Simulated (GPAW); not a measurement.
**Cost against accuracy in the optics of MnAs**

Settings are changed, step by step, from a base run on MnAs. The cell comes from an older database entry, whose edges can differ from later determinations, mostly by under a per cent.

Program: GPAW 26.7.0. Level of theory: DFT, LDA, plane-wave PAW (GPAW data sets), scalar-relativistic, RPA, optical limit. Results are calculated unless marked as measured.

The database entry behind the starting cell differs from later determinations by our own check (0.1 to 0.3 % short, probably kX units), so it need not match the best structure at ambient conditions.

**1. Set-up**

It takes space group P6_3/mmc (No. 194, hexagonal). The conventional cell has a = 3.710 Å, b = 3.710 Å, c = 5.691 Å, α = 90.00°, β = 90.00°, γ = 120.00°. Nearest to As lie 6 Mn at 2.57 Å. Nearest to Mn lie 6 As at 2.57 Å and 2 Mn at 2.85 Å. Farther neighbours are not listed.

As a file:

```cif
data_structure
_symmetry_space_group_name_H-M 'P 1'
_symmetry_Int_Tables_number 1
_cell_length_a 3.7100
_cell_length_b 3.7100
_cell_length_c 5.6910
_cell_angle_alpha 90.000
_cell_angle_beta 90.000
_cell_angle_gamma 120.000
_cell_volume 67.84
loop_
_atom_site_label
_atom_site_type_symbol
_atom_site_fract_x
_atom_site_fract_y
_atom_site_fract_z
_atom_site_occupancy
As1 As 0.66667 0.33333 0.75000 1
As2 As 0.33333 0.66667 0.25000 1
Mn3 Mn 0.00000 0.00000 0.50000 1
Mn4 Mn 0.00000 0.00000 0.00000 1
```

**2. Ground state**

First the ground state: is it a metal or has it a gap?

This step: DFT, LDA, plane-wave PAW (GPAW data sets), scalar-relativistic, ground state (GPAW 26.7.0).

gs.py

```python
from ase import Atoms
from ase.dft.bandgap import bandgap
from gpaw import GPAW, PW, FermiDirac

atoms = Atoms(['As', 'As', 'Mn', 'Mn'],
              cell=[[3.709999999977, 0.000000000000, 0.000000000000],
                    [-1.854999999988, 3.212954248020, 0.000000000000],
                    [0.000000000000, 0.000000000000, 5.691000000000]],
              scaled_positions=[[0.666666666667, 0.333333333333, 0.750000000000],
                                [0.333333333333, 0.666666666667, 0.250000000000],
                                [0.000000000000, 0.000000000000, 0.500000000000],
                                [0.000000000000, 0.000000000000, 0.000000000000]],
              pbc=[True, True, True])
atoms.set_initial_magnetic_moments([0.0, 0.0, 4.0, 4.0])
atoms.calc = GPAW(mode=PW(500), xc='LDA', kpts={'size': (9, 9, 4), 'gamma': True},
                  occupations=FermiDirac(0.05), maxiter=150, txt='gs.txt')
print('energy (eV)', atoms.get_potential_energy())
print('Fermi level (eV)', atoms.calc.get_fermi_level())
print('valence electrons', atoms.calc.get_number_of_electrons())
print('gap (eV)', bandgap(atoms.calc, output=None)[0])
print('direct gap (eV)', bandgap(atoms.calc, direct=True, output=None)[0])
print('moments', atoms.get_magnetic_moments().round(3).tolist())
atoms.calc.write('gs.gpw')
```

Command:

```sh
$ OMP_NUM_THREADS=1 python gs.py
```

Numbers of over 12 decimals in the logs are rounded to 6 here.

The program printed:

```text
__  _  _
 | _ |_)|_||  |
 |__||  | ||/\| - 26.7.0

Versions:
  Python: 3.12.14
  ASE:    3.29.0
  Numpy:  2.5.5
  Scipy:  1.18.1
  Libxc:  7.0.0

Input parameters:
  mode=PW(ecut=500.0),
  kpts=MonkhorstPack(size=(9, 9, 4), gamma=True),
  maxiter=150,
  occupations=Occupations(name='fermi-dirac', width=0.05, fixmagmom=False),
  xc=XC(name='LDA')

Diagonalizing LCAO Hamiltonian
Converting LCAO to pw mode

            As
[...]
|         26 |        11.283 |     0.000 |        11.842 |     0.000 |
|        ... |               |           |               |           |
|         32 |        17.965 |     0.000 |        18.825 |     0.000 |

No gap
No difference between direct/indirect transitions

--- standard output ---
energy (eV) -32.537707
Fermi level (eV) 7.424064
valence electrons 40.0
gap (eV) 0.0
direct gap (eV) 0.0
moments [-0.088, -0.088, 2.889, 2.889]
[key lines of the parts left out:]
Converged in 12 steps
Free energy:     -32.551283
dipole moment: (-8.341666, -14.448190, -12.795803)  # |e|*Ang
```

Elapsed: 87 s, on 1 thread of Arm Neoverse V2, shared host; peak memory 0.24 GiB.

Numbers from this step:

* energy: -32.54 eV
* Fermi energy: 7.424 eV
* electrons: 40
* site moments: -0.088, -0.088, 2.889, 2.889 μB

There are states at the Fermi level within the smearing, so the occupations stay smeared and the carriers get a Drude term.

**3. Bands for the response**

At the fixed density, many empty bands are solved on the mesh of the response, since the spectrum sums over them.

This step: DFT, LDA, plane-wave PAW (GPAW data sets), scalar-relativistic, bands at fixed density (GPAW 26.7.0).

nscf.py

```python
from ase.dft.bandgap import bandgap
from gpaw import GPAW, FermiDirac

calc = GPAW('gs.gpw').fixed_density(kpts={'size': (12, 12, 12), 'gamma': True}, nbands=60, convergence={'bands': 54},
                                    occupations=FermiDirac(0.05), txt='nscf.txt')
print('gap (eV)', bandgap(calc, output=None)[0])
print('direct gap (eV)', bandgap(calc, direct=True, output=None)[0])
print('top band over the Fermi level (eV)', min(calc.get_eigenvalues(kpt=k)[53] for k in range(len(calc.get_ibz_k_points()))) - calc.get_fermi_level())
calc.write('full.gpw', mode='all')
```

Command:

```sh
$ OMP_NUM_THREADS=1 python nscf.py
```

The program printed:

```text
Diagonalizing LCAO Hamiltonian
Converting LCAO to pw mode
convergence criteria:
- Maximum integral of absolute [eigenst]ate change: 4e-08 eV^2 / valence electron
maximum number of iterations: 150

SCF iterations
|iter     |      energy | eigst |  dens |  magmom |
|iter:   1||             | +3.12 |       |  +5.8292|
|iter:   2||             | +1.91 |       |  +5.8292|
|iter:   3||             | +0.66 |       |  +5.8292|
[...]
|iter:  20||             | -7.19 |       |  +5.8292|
|iter:  21||             | -7.37 |       |  +5.8292|
|iter:  22||             | -7.60c|       |  +5.8292|
SCF steps: 22
  __  _  _
 | _ |_)|_||  |
 |__||  | ||/\| - 26.7.0

Versions:
  Python: 3.12.14
  ASE:    3.29.0
  Numpy:  2.5.5
  Scipy:  1.18.1
  Libxc:  7.0.0

Input parameters:
  mode=PW(ecut=500.0),
  convergence={'bands': 54},
  gpts=array([20, 20, 30]),
  kpts=MonkhorstPack(size=(12, 12, 12), gamma=True),
  maxiter=150,
  nbands=60,
  occupations=Occupations(name='fermi-dirac', width=0.05, fixmagmom=False),
  parallel={},
  xc=XC(name='LDA')

--- standard output ---
gap (eV) 0.0
direct gap (eV) 0.0
top band over the Fermi level (eV) 25.243946
```

Run time: 15 min. Hardware: 1 thread; peak memory 0.9 GiB.

**4. Dielectric function, RPA**

Local fields let the induced charge screen the field inside the cell, which as a rule lowers ε, most along directions where the density is uneven.

This step: DFT, LDA, plane-wave PAW (GPAW data sets), scalar-relativistic, RPA, optical limit (GPAW 26.7.0).

df.py

```python
from gpaw.response.df import DielectricFunction

df = DielectricFunction('full.gpw', frequencies={'type': 'nonlinear', 'domega0': 0.03, 'omega2': 8},
                        ecut=30,
                        eta=0.1,
                        nbands=54,
                        rate=0.05,
                        txt='df.txt')
for direction in ['x', 'z']:
    df.get_dielectric_function(xc='RPA', direction=direction, filename=f'df_{direction}.csv')
```

Command:

```sh
$ OMP_NUM_THREADS=1 python df.py
```

The program printed:

```text
Using integrator: PointIntegrator
NonLinearFrequencyDescriptor(from 0.000 to 111.860 eV, 550 points)
Nonperiodic BCs:  [False False False]
Using integrator: PointIntegrator
NonLinearFrequencyDescriptor(from 0.000 to 111.860 eV, 550 points)
Nonperiodic BCs:  [False False False]
Using integrator: PointIntegrator

Calculating chi0 body with:
    Ground state adapter containing:
    Number of spins: 2
    Number of kpoints: 1728
    Number of irreducible kpoints: 193
    Number of completely occupied states: 14
    Number of partially occupied states: 26

[...]
Integral kind: spectral function wings

Calculating drude chi0 with:
    Number of frequency points:550
    Plasma frequency decay rate: 0.05 eV

    Ground state adapter containing:
    Number of spins: 2
    Number of kpoints: 1728
    Number of irreducible kpoints: 193
    Number of completely occupied states: 14
    Number of partially occupied states: 26

Symmetries of q_c:
    Direct symmetries (Uq -> q): 12
    Indirect symmetries (TUq -> q): 0
In total 12 allowed symmetries.

193 groups of equivalent kpoints. 88.831019% reduction.

Integral kind: intraband
Plasma frequency:
[[3.71-0.j 0.  +0.j 0.  +0.j]
 [0.  +0.j 3.71-0.j 0.  -0.j]
 [0.  +0.j 0.  +0.j 4.6 -0.j]]
```

The job ended after 2.8 min (1 thread; peak memory 0.32 GiB).

Sum at mesh points, not converged in k. Im ε against photon energy; read off at these points:

| photon energy (eV) | E ∥ x | E ∥ z |
| --- | --- | --- |
| 0.5 | 50.3 | 46.2 |
| 1.0 | 32.1 | 26.1 |
| 1.5 | 17.6 | 17.8 |
| 2.0 | 14.7 | 14.0 |
| 2.5 | 12.9 | 11.7 |
| 3.0 | 13.3 | 11.3 |
| 3.5 | 14.1 | 13.4 |
| 4.0 | 12.5 | 12.3 |
| 4.5 | 10.0 | 10.2 |
| 5.0 | 8.47 | 10.3 |
| 5.5 | 6.49 | 8.35 |
| 6.0 | 5.05 | 3.97 |
| 6.5 | 3.77 | 3.47 |
| 7.0 | 3.16 | 4.00 |
| 7.5 | 3.78 | 4.02 |
| 8.0 | 4.69 | 3.99 |
| 8.5 | 3.91 | 3.22 |
| 9.0 | 3.77 | 2.63 |
| 9.5 | 2.51 | 2.51 |
| 10.0 | 2.26 | 2.31 |
| 10.5 | 2.58 | 2.21 |
| 11.0 | 1.99 | 1.89 |
| 11.5 | 1.69 | 1.60 |
| 12.0 | 1.42 | 1.41 |
| 12.5 | 1.34 | 1.37 |
| 13.0 | 1.09 | 1.24 |
| 13.5 | 0.998 | 1.07 |
| 14.0 | 0.920 | 1.04 |
| 14.5 | 0.930 | 0.922 |

The Im ε (E ∥ x) has a distinct peak at 3.51 eV. 

**5. Fewer bands**

Transitions reach only as high as the empty bands summed, and the bands left out also lower the static response.

Edit df.py of step 4 so:

```diff
@@ -5,6 +5,6 @@
                         eta=0.1,
-                        nbands=54,
+                        nbands=31,
                         rate=0.05,
                         txt='df.txt')
-for direction in ['x', 'z']:
+for direction in ['x']:
     df.get_dielectric_function(xc='RPA', direction=direction, filename=f'df_{direction}.csv')
```

Command:

```sh
$ OMP_NUM_THREADS=1 python df.py
```

The program printed:

```text
Using integrator: PointIntegrator
NonLinearFrequencyDescriptor(from 0.000 to 90.926 eV, 532 points)
Nonperiodic BCs:  [False False False]
Using integrator: PointIntegrator
NonLinearFrequencyDescriptor(from 0.000 to 90.926 eV, 532 points)
Nonperiodic BCs:  [False False False]
Using integrator: PointIntegrator

Calculating chi0 body with:
    Ground state adapter containing:
    Number of spins: 2
    Number of kpoints: 1728
    Number of irreducible kpoints: 193
    Number of completely occupied states: 14
    Number of partially occupied states: 26

[...]
Integral kind: spectral function wings

Calculating drude chi0 with:
    Number of frequency points:532
    Plasma frequency decay rate: 0.05 eV

    Ground state adapter containing:
    Number of spins: 2
    Number of kpoints: 1728
    Number of irreducible kpoints: 193
    Number of completely occupied states: 14
    Number of partially occupied states: 26

Symmetries of q_c:
    Direct symmetries (Uq -> q): 12
    Indirect symmetries (TUq -> q): 0
In total 12 allowed symmetries.

193 groups of equivalent kpoints. 88.831019% reduction.

Integral kind: intraband
Plasma frequency:
[[3.71-0.j 0.  +0.j 0.  +0.j]
 [0.  +0.j 3.71-0.j 0.  -0.j]
 [0.  +0.j 0.  +0.j 4.6 -0.j]]
```

Run time: 96 s. Hardware: 1 thread; peak memory 0.31 GiB.

The runs together. The Im ε by photon energy; read off at these points:

```
photon energy (eV)  base run  fewer bands
               0.5      50.3         50.3
               1.0      32.1         32.1
               1.5      17.6         17.6
               2.0      14.7         14.7
               2.5      12.9         12.9
               3.0      13.3         13.2
               3.5      14.1         14.0
               4.0      12.5         12.5
               4.5      10.0         10.0
               5.0      8.47         8.47
               5.5      6.49         6.48
               6.0      5.05         5.04
               6.5      3.77         3.78
               7.0      3.16         3.17
               7.5      3.78         3.78
               8.0      4.69         4.71
               8.5      3.91         3.91
               9.0      3.77         3.76
               9.5      2.51         2.43
              10.0      2.26         2.15
              10.5      2.58         2.42
              11.0      1.99         1.74
              11.5      1.69            -
              12.0      1.42            -
              12.5      1.34            -
              13.0      1.09            -
              13.5     0.998            -
              14.0     0.920            -
              14.5     0.930            -
```

The Im ε (base run) has a distinct peak at 3.51 eV. 

**6. Local-field cutoff, 100 eV**

The size of the dielectric matrix is changed.

df.py

```python
from gpaw.response.df import DielectricFunction

df = DielectricFunction('full.gpw', frequencies={'type': 'nonlinear', 'domega0': 0.03, 'omega2': 8},
                        ecut=100,
                        eta=0.1,
                        nbands=54,
                        rate=0.05,
                        txt='df.txt')
for direction in ['z']:
    df.get_dielectric_function(xc='RPA', direction=direction, filename=f'df_{direction}.csv')
```

Command:

```sh
$ OMP_NUM_THREADS=1 python df.py
```

The program printed:

```text
Using integrator: PointIntegrator
NonLinearFrequencyDescriptor(from 0.000 to 111.860 eV, 550 points)
Nonperiodic BCs:  [False False False]
Using integrator: PointIntegrator
NonLinearFrequencyDescriptor(from 0.000 to 111.860 eV, 550 points)
Nonperiodic BCs:  [False False False]
Using integrator: PointIntegrator

Calculating chi0 body with:
    Ground state adapter containing:
    Number of spins: 2
    Number of kpoints: 1728
    Number of irreducible kpoints: 193
    Number of completely occupied states: 14
    Number of partially occupied states: 26

[...]
Integral kind: spectral function wings

Calculating drude chi0 with:
    Number of frequency points:550
    Plasma frequency decay rate: 0.05 eV

    Ground state adapter containing:
    Number of spins: 2
    Number of kpoints: 1728
    Number of irreducible kpoints: 193
    Number of completely occupied states: 14
    Number of partially occupied states: 26

Symmetries of q_c:
    Direct symmetries (Uq -> q): 12
    Indirect symmetries (TUq -> q): 0
In total 12 allowed symmetries.

193 groups of equivalent kpoints. 88.831019% reduction.

Integral kind: intraband
Plasma frequency:
[[3.71-0.j 0.  +0.j 0.  +0.j]
 [0.  +0.j 3.71-0.j 0.  -0.j]
 [0.  +0.j 0.  +0.j 4.6 -0.j]]
```

Wall time 3.1 min (1 thread); peak memory 0.75 GiB.

The runs together. Im ε against photon energy; read off at these points:

| photon energy (eV) | base run | local-field cutoff, 100 eV |
| --- | --- | --- |
| 0.5 | 46.2 | 46.2 |
| 1.0 | 26.1 | 26.0 |
| 1.5 | 17.8 | 17.7 |
| 2.0 | 14.0 | 14.0 |
| 2.5 | 11.7 | 11.7 |
| 3.0 | 11.3 | 11.1 |
| 3.5 | 13.4 | 12.9 |
| 4.0 | 12.3 | 11.9 |
| 4.5 | 10.2 | 10.1 |
| 5.0 | 10.3 | 10.1 |
| 5.5 | 8.35 | 8.60 |
| 6.0 | 3.97 | 4.06 |
| 6.5 | 3.47 | 3.50 |
| 7.0 | 4.00 | 4.00 |
| 7.5 | 4.02 | 4.03 |
| 8.0 | 3.99 | 4.02 |
| 8.5 | 3.22 | 3.32 |
| 9.0 | 2.63 | 2.69 |
| 9.5 | 2.51 | 2.57 |
| 10.0 | 2.31 | 2.35 |
| 10.5 | 2.21 | 2.25 |
| 11.0 | 1.89 | 1.92 |
| 11.5 | 1.60 | 1.61 |
| 12.0 | 1.41 | 1.44 |
| 12.5 | 1.37 | 1.39 |
| 13.0 | 1.24 | 1.24 |
| 13.5 | 1.07 | 1.05 |
| 14.0 | 1.04 | 1.01 |
| 14.5 | 0.922 | 0.883 |

The Im ε (base run) has a distinct peak at 3.47 eV. 

**7. Results**

What this shows: The carriers' damping of 0.05 eV is typed, not computed; it shapes the response at the lowest energies. The magnetic state comes from one start and need not be the lowest. In this version of GPAW the matrix elements of the optical limit are incomplete, which can lower ε − 1 by up to a tenth where first-row anions or d states rule, and shift it by more in d metals. GPAW's carrier term has the form −ωp²/(ω + i·rate)², which damps like twice the rate and fails at low energy, so the curves leave the lowest energies out. In the base run the sum runs over mesh points 0.16 Å⁻¹ apart with no interpolation, so peaks are partly noise of the mesh, and the Drude plasma energy, a sum over the Fermi surface, isn't converged.

[Machine, clock and banner lines and Python warnings are left out of the logs.]

[Logs are printed without paths, hosts, clocks, repeated set-up lines and the standing remarks that a program may print on its own settings, such as how far it seeks lower states.]

[Hosts, paths, dates, database ids (printed as entryN), source tags and the programs' standing remarks are cut or masked in the printed files.]
